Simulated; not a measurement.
# Direct or indirect: CsBr (Pm-3m)

```yaml
crystal:
  lattice:
    - [4.28600, 0.00000, 0.00000]
    - [0.00000, 4.28600, 0.00000]
    - [0.00000, 0.00000, 4.28600]
  atoms:
    - { symbol: Cs, position: [0.00000, 0.00000, 0.00000] }
    - { symbol: Br, position: [0.50000, 0.50000, 0.50000] }
```

Method: PBE, independent particles, without spin-orbit coupling, line width 0.15 eV (Gaussian). The band structure gives a fundamental gap of 4.53 eV. The spectrum of vertical transitions near the edge:

```tsv
E (eV)	Im ε, E ∥ xyz
4.08	0.00
4.20	0.00
4.32	0.00
4.44	0.03
4.56	0.13
4.68	0.26
4.80	0.37
4.92	0.52
5.04	0.70
5.16	0.85
5.28	0.97
5.40	1.12
5.52	1.41
5.64	1.82
5.76	2.26
```

(1) Is the gap direct or indirect, and about where do vertical transitions set in?

Results:

(1) Direct: the band path has its least direct gap at the fundamental one, 4.53 eV, and the curves rise from there. Lines are broadened by 0.15 eV, which spreads the edge.

What the underlying runs cost (PBE, CsBr, 2 atoms, k-mesh 5×5×5, cutoff 420 eV), all on 4 threads of Intel Xeon Platinum 8488C (Sapphire Rapids), shared host:

| run | dense mesh | wall time |
| --- | --- | --- |
| SCF and bands | – | 0.9 s |
| SCF and optical response | 8×8×8 | 8.1 s |

[Logs are printed without paths, hosts, clocks, repeated set-up lines and the standing remarks that a program may print on its own settings, such as how far it seeks lower states.]
